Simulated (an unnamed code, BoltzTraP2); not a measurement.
**Band extrema and thermoelectric coefficients of BeSe**

Wanted: the gap, valleys, effective masses and constant-relaxation-time transport of BeSe.

Method: DFT LDA, scalar-relativistic, plane waves, PAW, in the unnamed code.

The database entry behind the starting cell differs from later determinations by our own check (about 1.3 % short), so it need not match the best structure at ambient conditions.

## Step 1: The starting structure

The structure is cubic, space group F-43m (No. 216). The conventional cell has a = 5.070 Å, b = 5.070 Å, c = 5.070 Å, α = 90.00°, β = 90.00°, γ = 90.00°. Nearest to Be lie 4 Se at 2.20 Å. Nearest to Se lie 4 Be at 2.20 Å. Farther neighbours and most contacts between anions are not listed.

As a file:

```cif
data_structure
_symmetry_space_group_name_H-M 'P 1'
_symmetry_Int_Tables_number 1
_cell_length_a 3.5850
_cell_length_b 3.5850
_cell_length_c 3.5850
_cell_angle_alpha 60.000
_cell_angle_beta 60.000
_cell_angle_gamma 60.000
_cell_volume 32.58
loop_
_atom_site_label
_atom_site_type_symbol
_atom_site_fract_x
_atom_site_fract_y
_atom_site_fract_z
_atom_site_occupancy
Be1 Be 0.00000 0.00000 0.00000 1
Se2 Se 0.75000 0.75000 0.75000 1
```

## Step 2: A first look on a coarse mesh

A cheap first run: it tells metal from semiconductor and sets the mesh and the occupations of what follows.

input.yaml

```yaml
crystal:
  lattice:
    - [0.0, 2.535, 2.535]
    - [2.535, 0.0, 2.535]
    - [2.535, 2.535, 0.0]
  atoms:
    - { symbol: Be, position: [0.0, 0.0, 0.0] }
    - { symbol: Se, position: [0.75, 0.75, 0.75] }
kpoints:
  mp_grid: { grid: [6, 6, 6] }
hamiltonian:
  xc: lda
scf:
  occupations: { method: gaussian, width: 0.1 }
output:
  forces: true
  stress: true
  eigenvalues: true
```

Run with:

```console
$ dft run input.yaml --threads 2 --pin off --max-ram 5120MiB --backend cpu --events-out ev --progress --plain --runs-dir out
```

Numbers of over 12 decimals in the logs are rounded to 6 here.

The program printed:

```text
Engine: dft, aarch64-unknown-linux-gnu
Pseudopotentials: kind: paw
Pseudopotential: Be, paw, valence charge 2, recommended cutoff 420 eV (normal), Be.paw
Pseudopotential: Se, paw, valence charge 16, recommended cutoff 420 eV (normal), Se.paw
Functional definition: SPW92
  exchange = slater_x
  correlation = pw_c
Crystal: 2 atoms, lattice volume = 32.581 Å³
Basis set: ecut = 420 eV, 609 PW (Γ)
Bands: 13, of which v1, the nominal top of the filled ones, is band 9 counted from 1 (8 counted from 0)
Symmetry: 24 space group operations
Space group: F-43m (ITA 216), of the structure as read, at distance tolerance 3.2e-5 Å
k-points: 16 of 216 (time reversal used)
Non-local potential: Be, projectors of the file, l = 0: 2, l = 1: 2, l = 2: 1
Non-local potential: Se, projectors of the file, l = 0: 2, l = 1: 2, l = 2: 3, l = 3: 1
PAW form: soft (Blöchl's): semilocal exchange-correlation on the pseudo side does not see the compensation charge
PAW frozen core: Be, regenerated for the run's functional, and the local potential with it (the file was generated under x = pbe(κ = 0.804, μ = 0.219515), c = pbe(β = 0.066725))
PAW frozen core: Se, regenerated for the run's functional, and the local potential with it (the file was generated under x = pbe(κ = 0.804, μ = 0.219515), c = pbe(β = 0.066725))
PAW one-centre angular grid: Be, 110 points (default); XC on 64 Gauss nodes
PAW one-centre angular grid: Se, 590 points (default); XC on 64 Gauss nodes
Initial density: superposition of atomic densities (neutral atoms: chi_scale 0, normalization atom), corrected by the library's trained network
Initial wavefunctions: pseudopotential atomic-orbital guess
Functional: x = slater, c = lda
SCF iter   1: F=—  HF=-5473.132323 eV  |F-HF|=—  |Δ(HF+E_count)|=         —  Δρ=4.67e-3  dr2=3.96e-3  ethr=1.77e-3  ⟨swp⟩=5.4  Hψ=1236  notcnv=0
preconditioner: auto → none  [insulator: Δε(μ)=2.408 eV  Ē_g=12.350 eV  σ=0.100 eV  W_gap=1.00  n_scr=8 (ndim 8)  ℏωp=18.4 eV  f_vac=0.008  D(μ)=0.00/eV (n_scr^D=0)  ε∞_Penn≈3.2]
SCF iter   2: F=—  HF=-5473.131212 eV  |F-HF|=—  |Δ(HF+E_count)|=   1.11e-3  Δρ=1.75e-3  dr2=4.35e-4  ethr=2.20e-5  ⟨swp⟩=1.3  Hψ=350  notcnv=0
SCF iter   3: F=—  HF=-5473.131134 eV  |F-HF|=—  |Δ(HF+E_count)|=   7.79e-5  Δρ=7.44e-4  dr2=8.02e-5  ethr=2.42e-6  ⟨swp⟩=2.1  Hψ=345  notcnv=0
SCF iter   4: F=—  HF=-5473.131119 eV  |F-HF|=—  |Δ(HF+E_count)|=   1.53e-5  Δρ=1.44e-4  dr2=2.86e-6  ethr=4.45e-7  ⟨swp⟩=2.6  Hψ=361  notcnv=0
iter 5 did not close the SCF: its close was put off for the readings that it lacked (scf_convergence_deferred on its scf_iter line)
SCF iter   5: F=-5473.131119 eV  HF=-5473.131119 eV  |F-HF|=6.95e-9  |Δ(HF+E_count)|=   2.91e-8  Δρ=6.60e-6  dr2=1.29e-8  ethr=1.59e-8  ⟨swp⟩=1.0  Hψ=208  notcnv=0
SCF iter   6: F=-5473.131119 eV  HF=-5473.131119 eV  |F-HF|=1.80e-10  |Δ(HF+E_count)|=   1.33e-9  Δρ=1.28e-6  dr2=2.86e-10  ethr=7.15e-11  ⟨swp⟩=1.8  Hψ=670  notcnv=0
SCF 1 converged in 6 iterations: F = -5473.131119 eV  dr2 = 2.86e-10
  greatest PAW one-centre occupation: 1.000 electrons in one spin orbital (limit 2), on the Se atom at site 1 (counted from 0), in its partial waves of l = 2
SCF converged after 6 iterations
Free energy (F): -5473.131119 eV
Harris-Foulkes:  -5473.131119 eV  (|F-HF|=1.80e-10)
Internal energy: -5473.131119 eV  (E = F + TS)
E sigma→0 (E₀):  -5473.131119 eV
Fermi energy:    8.504006 eV
--- Per-component energies (eV) ---
  E_band       = -381.132837
  E_kinetic    = 141.312977
  E_local      = -2490.549972  (includes V_loc(G=0)·N_el)
  E_nonlocal   = -585.201219
  E_hartree    = 1230.288149
  E_xc         = -124.034008
  E_vxc        = -120.450319  (∫ρ·V_xc dr)
  E_paw        = -1881.479407  (= ΣΔE_a)
  E_vpaw       = 213.180411  (= ΣTr[D̂ρ^β])
  E_aug_tail   = -0.000595  (compensation charges beyond the density's cutoff)
  E_ewald      = -1765.714693
  E_core_change = 2.247649  (= ΣΔE_core)
  E_smearing   = -0.000000  (= −TS)
  E_closure    = 0.000000  (closes the sum)
  Σ components = -5473.131119   (vs F -5473.131119, Δ=0.00e0)
--- Forces (eV/Å), atoms counted from 1 ---
  atom   1  Be    -0.00000000     0.00000000     0.00000000
  atom   2  Se     0.00000000     0.00000000    -0.00000000
  max |Σ_I F_I| component: 3.24e-16 eV/Å
--- Stress (GPa, compression-positive) ---
        0.624344      -0.000000      -0.000000
        0.000000       0.624344       0.000000
       -0.000000       0.000000       0.624344
  P = ⅓ Tr σ = 0.6243 GPa (6.243 kbar)
--- Band table (eV; the first three rows and the last of 16) ---
  k-point 0: bands = [... 5 lower, -6.8143, 7.3115, 7.3115, 7.3115, 11.7961, 12.2599, 12.2599, 12.2599]
  k-point 1: bands = [... 5 lower, -6.5302, 5.1939, 6.9411, 6.9411, 11.8782, 12.8447, 12.8447, 14.3448]
  k-point 2: bands = [... 5 lower, -5.8318, 2.4921, 6.3883, 6.3883, 11.7747, 13.3039, 13.3039, 16.8127]
  k-point 15: bands = [... 5 lower, -4.8509, 2.4415, 3.6792, 3.9296, 11.7929, 13.2270, 16.3171, 17.1255]
```

Wall time 0.5 s (2 threads of Arm Neoverse V2, shared host); peak memory 0.25 GiB.

Reading the cycles: dr2 is the Hartree energy of the density residual (eV), the measure of convergence; HF is the Harris–Foulkes estimate of the energy, which meets the free energy F at convergence.

A gap read on the k-mesh alone can miss the band edges.

This step gave:

```yaml
free_energy: -5473.1311 eV
pressure: 0.6243 GPa
energy_per_atom: -2736.5656 eV
volume_per_atom: 16.29 Å³
vbm_k: 0, 0, 0
cbm_k: 0, -0.5, -0.5
gap_on_the_ground_state_mesh: 2.385 eV
direct_gap_on_the_ground_state_mesh: 4.485 eV
```

The cell starts near rest (0.6 GPa), and the mesh shows a gap of 2.38 eV.

## Step 3: Relaxing the structure

Gaps and masses hang on the geometry, which is therefore relaxed at this level first.

input.yaml, the sections that differ from step 2:

```yaml
kpoints:
  mp_grid: { grid: [10, 10, 10] }
scf:
  occupations: { method: gaussian, width: 0.02 }
relax:
  adjacent_minimum: "off"
  f_tol: 0.005
  max_steps: 80
  cell: { stress_tol: 0.05 }
# crystal, hamiltonian, output: as in step 2
```

The program printed:

```text
[...]
Crystal: 2 atoms, lattice volume = 32.581 Å³
Basis set: ecut = 420 eV, 609 PW (Γ)
Bands: 13, of which v1, the nominal top of the filled ones, is band 9 counted from 1 (8 counted from 0)
Symmetry: 24 space group operations
[...]
k-points: 47 of 1000 (time reversal used)
[...]
SCF iter   1: F=—  HF=-5473.137225 eV  |F-HF|=—  |Δ(HF+E_count)|=         —  Δρ=4.67e-3  dr2=3.94e-3  ethr=1.77e-3  ⟨swp⟩=6.1  Hψ=3772  notcnv=0
[...]
SCF iter   6: F=-5473.136057 eV  HF=-5473.136057 eV  |F-HF|=1.36e-10  |Δ(HF+E_count)|=  7.79e-10  Δρ=1.27e-6  dr2=2.55e-10  ethr=7.00e-11  ⟨swp⟩=1.6  Hψ=1931  notcnv=0
SCF 1 converged in 6 iterations: F = -5473.136057 eV  dr2 = 2.55e-10
[...]
relax step   1: F+E_penalty+E_count = -5473.13605653 eV  Δ(F+E_penalty+E_count) = +0.000e0 eV  max|allowed force component| = 1.714e-16 eV/Å  Δτ_max = 0.0000 Å  P = +0.577 GPa  Ω = 32.581 Å³  (6 SCF iters, dr2 threshold 1.00e-7 eV, accepted)
Crystal: 2 atoms, lattice volume = 32.750 Å³
Basis set: ecut = 420 eV, 645 PW (Γ)
[...]
iter 1 solved again at ethr=4.54e-7 eV; its pass at ethr=3.10e-3 eV (dr2=8.18e-5 eV) is discarded
[...]
SCF iter   3: F=-5473.136405 eV  HF=-5473.136405 eV  |F-HF|=1.08e-7  |Δ(HF+E_count)|=   2.64e-6  Δρ=2.26e-5  dr2=1.47e-7  ethr=1.11e-9  ⟨swp⟩=3.4  Hψ=2705  notcnv=0
SCF 2 converged in 3 iterations: F = -5473.136405 eV  dr2 = 1.47e-7
relax step   2: F+E_penalty+E_count = -5473.13640476 eV  Δ(F+E_penalty+E_count) = -3.482e-4 eV  max|allowed force component| = 7.459e-17 eV/Å  Δτ_max = 0.0000 Å  P = +0.135 GPa  Ω = 32.750 Å³  energy of the carried Pulay correction = -2.711e-5 eV  (3 SCF iters, dr2 threshold 2.00e-7 eV, accepted)
Crystal: 2 atoms, lattice volume = 32.802 Å³
[...]
SCF iter   3: F=-5473.136419 eV  HF=-5473.136419 eV  |F-HF|=2.20e-8  |Δ(HF+E_count)|=   2.64e-7  Δρ=1.03e-5  dr2=3.12e-8  ethr=2.54e-10  ⟨swp⟩=3.0  Hψ=2331  notcnv=0
SCF 3 converged in 3 iterations: F = -5473.136419 eV  dr2 = 3.12e-8
relax step   3: F+E_penalty+E_count = -5473.13641851 eV  Δ(F+E_penalty+E_count) = -1.375e-5 eV  max|allowed force component| = 6.968e-17 eV/Å  Δτ_max = 0.0000 Å  P = +0.001 GPa  Ω = 32.802 Å³  energy of the carried Pulay correction = -3.543e-5 eV  (3 SCF iters, dr2 threshold 4.58e-8 eV, accepted)
[...]
SCF iter   4: F=-5473.136450 eV  HF=-5473.136450 eV  |F-HF|=1.82e-12  |Δ(HF+E_count)|=   2.28e-9  Δρ=1.65e-7  dr2=1.53e-12  ethr=1.00e-12  ⟨swp⟩=4.1  Hψ=3085  notcnv=0
SCF 4 converged in 4 iterations: F = -5473.136450 eV  dr2 = 1.53e-12
relax step   4: F+E_penalty+E_count = -5473.13645021 eV  Δ(F+E_penalty+E_count) = -3.170e-5 eV  max|allowed force component| = 9.368e-17 eV/Å  Δτ_max = 0.0000 Å  P = +0.001 GPa  Ω = 32.802 Å³  stress off target by 1.13e-3 GPa  SCF on the basis re-selected at this cell (its energy is not comparable with the rows above)  (4 SCF iters)
basis re-selected at this cell: Δ(F+E_penalty+E_count) = -3.170e-5 eV, ΔP = +0.000 GPa vs the last step (what re-selecting the basis moved, of the pressure what is left beyond the Pulay correction that the steps carried, after the strain that the cell walked since its last selection, with what the two solves' SCF thresholds leave and, on support functions, any second-order correction that the steps lacked; it is no measure of the basis error at this ecutwfc). The dense FFT grid was sized anew with the basis: this SCF ran on 25×25×25 points, the steps before it on 24×24×24, so part of this shift can come from that change (see relax.cell in the input reference). [rest of the remark cut]
SCF converged after 4 iterations
Free energy (F): -5473.136450 eV
[...]
Internal energy: -5473.136450 eV  (E = F + TS)
E sigma→0 (E₀):  -5473.136450 eV
Fermi energy:    8.417991 eV
[...]
--- Stress (GPa, compression-positive) ---
        0.001132      -0.000000       0.000000
       -0.000000       0.001132       0.000000
        0.000000       0.000000       0.001132
  P = ⅓ Tr σ = 0.0011 GPa (0.011 kbar)
--- Band table (eV; the first three rows and the last of 47) ---
  k-point 0: bands = [... 5 lower, -6.8630, 7.2169, 7.2169, 7.2169, 11.6514, 12.1687, 12.1687, 12.1687]
  k-point 1: bands = [... 5 lower, -6.7593, 6.2584, 7.0663, 7.0663, 11.7767, 12.4158, 12.4158, 13.0276]
  k-point 2: bands = [... 5 lower, -6.4652, 4.5230, 6.7310, 6.7310, 11.7455, 12.9101, 12.9101, 14.8174]
  k-point 46: bands = [... 5 lower, -4.9188, 2.5409, 3.3873, 3.7732, 12.4346, 13.7645, 15.2929, 16.2494]
--- Relaxed structure (3 steps of the walk, 3 accepted, 1 SCFs on fresh bases) ---
  F+E_penalty+E_count = -5473.13645021 eV   max|allowed force component| = 9.368e-17 eV/Å   (the final SCF, on the basis selected at the relaxed cell)
  cell:  # Å, volume = 32.8025 Å³
    - [0, 2.540732, 2.540732]
    - [2.540732, 0, 2.540732]
    - [2.540732, 2.540732, 0]
  atoms:
    - { symbol: Be, position: [0, 0, 0] }
    - { symbol: Se, position: [0.75, 0.75, 0.75] }
```

Elapsed: 4.1 s, on 2 threads; peak memory 0.3 GiB; 7.7 s of CPU time.

Step by step:

```csv
step,energy less that of the first step (eV),largest force component (eV/Å),pressure (GPa),volume (Å³)
1,0.0000,0.0000,0.58,32.58
2,-0.0003,0.0000,0.14,32.75
3,-0.0004,0.0000,0.00,32.80
4*,-0.0004,0.0000,0.00,32.80
```

Relaxation steps marked * repeat the geometry before them on a plane-wave basis chosen anew for their cell, so energy and pressure can jump there.

The run keeps the 24 symmetry operations that it works with, so distortions that break them were not tested.

```csv
"conventional cell, symmetrised",before,after,change
a (Å),5.070,5.081,+0.2 %
b (Å),5.070,5.081,+0.2 %
c (Å),5.070,5.081,+0.2 %
volume (Å³/atom),16.29,16.40,+0.7 %
```

Final coordinates:

```
Be Se
1.0
     0.00000    2.54073    2.54073
     2.54073    0.00000    2.54073
     2.54073    2.54073    0.00000
Be Se
1 1
Direct
  0.00000 0.00000 0.00000
  0.75000 0.75000 0.75000
```

This step gave:

```
free energy                         : -5473.1365 eV
pressure                            : 0.001132 GPa
energy per atom                     : -2736.5682 eV
volume per atom                     : 16.40 Å³
gap on the ground-state mesh        : 2.402 eV
direct gap on the ground-state mesh : 4.434 eV
```

The cell grew by 0.7 % in volume.

## Step 4: Tighter thresholds

The runs that follow take small differences, which need a base closer to rest than an ordinary relaxation gives.

input.yaml, the sections that differ from step 3:

```yaml
crystal:
  lattice:
    - [0.0, 2.5407322963, 2.5407322963]
    - [2.5407322963, 0.0, 2.5407322963]
    - [2.5407322963, 2.5407322963, 0.0]
  atoms:
    - { symbol: Be, position: [0.0, 0.0, 0.0] }
    - { symbol: Se, position: [0.75, 0.75, 0.75] }
scf:
  occupations: { method: fixed }
relax:
  adjacent_minimum: "off"
  f_tol: 0.001
  max_steps: 60
  cell: { stress_tol: 0.01 }
# kpoints, hamiltonian, output: as in step 3
```

The program printed:

```text
[...]
Crystal: 2 atoms, lattice volume = 32.802 Å³
Basis set: ecut = 420 eV, 645 PW (Γ)
Bands: 13, of which v1, the nominal top of the filled ones, is band 9 counted from 1 (8 counted from 0)
Symmetry: 24 space group operations
[...]
k-points: 47 of 1000 (time reversal used)
[...]
k-point 46: bands = [... 5 lower, -4.9188, 2.5409, 3.3873, 3.7732, 12.4346, 13.7645, 15.2929, 16.2494]
--- Relaxed structure (1 steps of the walk, 1 accepted, 1 SCFs on fresh bases) ---
[...]
cell:  # Å, volume = 32.8025 Å³
    - [0.0, 2.5407322963, 2.5407322963]
    - [2.5407322963, 0.0, 2.5407322963]
    - [2.5407322963, 2.5407322963, 0.0]
  atoms:
    - { symbol: Be, position: [0.0, 0.0, 0.0] }
    - { symbol: Se, position: [0.750000, 0.750000, 0.750000] }
[key lines of the parts left out:]
SCF converged after 5 iterations
Free energy (F): -5473.136450 eV
Fermi energy:    7.216934 eV
P = ⅓ Tr σ = 0.0011 GPa (0.011 kbar)
```

Run time: 2.5 s. Hardware: 2 threads; peak memory 0.3 GiB.

Little changed from the start: no atom moved by 0.005 Å and no cell edge by 0.1 %.

This step gave:

- pressure: 0.001136 GPa

## Step 5: Band mesh and path

Transport needs the bands over the whole zone. They are solved at fixed density on 22×22×22 points, with empty bands.

input.yaml, the sections that differ from step 4:

```yaml
kpoints:
  mp_grid: { grid: [10, 10, 10] }
  band_path:
    path:
      - [[0.0, 0.0, 0.0], [-0.5, -0.5, 0.0], [-0.375, -0.375, 0.25]]
      - [[-0.375, 0.0, 0.375], [0.0, 0.0, 0.0], [0.0, 0.0, 0.5], [-0.5, -0.25, 0.25], [-0.5, -0.5, 0.0]]
    npoints: 8
scf:
  occupations: { method: gaussian, width: 0.01 }
  n_extra_bands: 8
output:
  eigenvalues: true
  boltztrap: { nscf_kmesh: [22, 22, 22] }
checkpoint:
  read: start.run
  write: ck
  compress: false
  write_wavefunctions: false
  write_every: 100000
# crystal, hamiltonian: as in step 4
# relax: removed
```

The program printed:

```text
[...]
Crystal: 2 atoms, lattice volume = 32.802 Å³
Basis set: ecut = 420 eV, 645 PW (Γ)
Bands: 17, of which v1, the nominal top of the filled ones, is band 9 counted from 1 (8 counted from 0)
Symmetry: 24 space group operations
[...]
k-points: 47 of 1000 (time reversal used)
[...]
SCF iter   2: F=-5473.136450 eV  HF=-5473.136450 eV  |F-HF|=2.55e-11  |Δ(HF+E_count)|=   2.19e-8  Δρ=1.04e-7  dr2=2.28e-12  ethr=1.00e-12  ⟨swp⟩=4.1  Hψ=2358  notcnv=0
SCF 1 converged in 2 iterations: F = -5473.136450 eV  dr2 = 2.28e-12
[...]
NSCF: frozen V_eff on 50 k-points
[...]
SCF converged after 2 iterations
Free energy (F): -5473.136450 eV
[...]
Internal energy: -5473.136450 eV  (E = F + TS)
E sigma→0 (E₀):  -5473.136450 eV
Fermi energy:    8.417992 eV
[...]
--- Band table (eV; the first three rows and the last of 47) ---
  k-point 0: bands = [... 5 lower, -6.8630, 7.2169, 7.2169, 7.2169, 11.6514, 12.1687, 12.1687, 12.1687, ... 4 higher]
  k-point 1: bands = [... 5 lower, -6.7593, 6.2584, 7.0663, 7.0663, 11.7767, 12.4158, 12.4158, 13.0276, ... 4 higher]
  k-point 2: bands = [... 5 lower, -6.4652, 4.5230, 6.7310, 6.7310, 11.7455, 12.9101, 12.9101, 14.8174, ... 4 higher]
  k-point 46: bands = [... 5 lower, -4.9188, 2.5409, 3.3873, 3.7732, 12.4346, 13.7646, 15.2929, 16.2494, ... 4 higher]
```

The job ended after 6.5 s (2 threads; peak memory 0.32 GiB).

The electronic bands at the labelled points (eV, zero at the Fermi level of the run; v1 is the highest filled band, c1 the lowest empty one):

```csv
point,v3,v2,v1,c1,c2,c3,c4
Γ,-1.20,-1.20,-1.20,3.23,3.75,3.75,3.75
halfway,-4.23,-2.94,-2.94,2.44,4.58,6.87,6.87
X,-6.45,-4.00,-4.00,1.20,2.94,10.68,10.68
halfway,-6.33,-4.56,-3.88,1.72,3.59,10.00,10.11
U,-6.00,-5.46,-3.54,2.41,5.62,8.60,8.97
jump to K,-6.00,-5.46,-3.54,2.41,5.62,8.60,8.97
halfway,-4.99,-3.51,-1.86,4.14,4.94,5.39,6.65
Γ,-1.20,-1.20,-1.20,3.23,3.75,3.75,3.75
halfway,-4.75,-1.86,-1.86,3.29,4.68,4.68,7.25
L,-7.16,-2.33,-2.33,3.19,4.72,4.72,8.69
halfway,-6.64,-4.18,-3.18,4.18,4.54,7.23,8.56
W,-5.71,-5.23,-4.70,4.87,5.93,6.07,7.04
halfway,-6.21,-4.51,-4.38,2.46,4.00,8.88,9.46
X,-6.45,-4.00,-4.00,1.20,2.94,10.68,10.68
```

The electronic bands as a text plot (rows in eV, shown from -7.2 to 3.8 only):

```
    3.5 |++       +    +    ++     +++++++++      +++       + +
    3.1 |+ +++     ++++    +          ++    ++++++             ++
    2.6 |     ++          +                                  +
    2.2 |       ++       +                                    +
    1.7 |         +    ++                                      +
    1.3 |          ++++                                         +
    0.8 |
    0.3 |
   -0.1 |
   -0.6 |
   -1.0 |*                           ***
   -1.5 | *                      *****  ****
   -1.9 |  **                   *  ***      ***
   -2.4 |  ***                **         **    ******
   -2.8 |     **            **   ****               **
   -3.3 |    *  **         *    *                     *
   -3.7 |         *** *****                *         * *
   -4.2 |     **     **       ** **                   * *    ****
   -4.7 |              **                   *          * *****
   -5.1 |       **       *  **  *                       *****
   -5.6 |                 **  **             **          ***
   -6.0 |         *      *****                          *   **
   -6.5 |          ******                      *      **      ***
   -6.9 |                                       ******
         Γ           X  U|K            Γ         L        W     X
```

The path shows an indirect gap of 2.40 eV (valence top at Γ, conduction bottom at X). The least direct gap is 4.43 eV.

(Part 1 of 2 ends here.)

[Launcher and loader lines and one remark on files are left out of these logs.]

[Logs are printed without paths, hosts, clocks, repeated set-up lines and the standing remarks that a program may print on its own settings, such as how far it seeks lower states.]

[Hosts, paths, dates, database ids (printed as entryN), source tags and the programs' standing remarks are cut or masked in the printed files.]
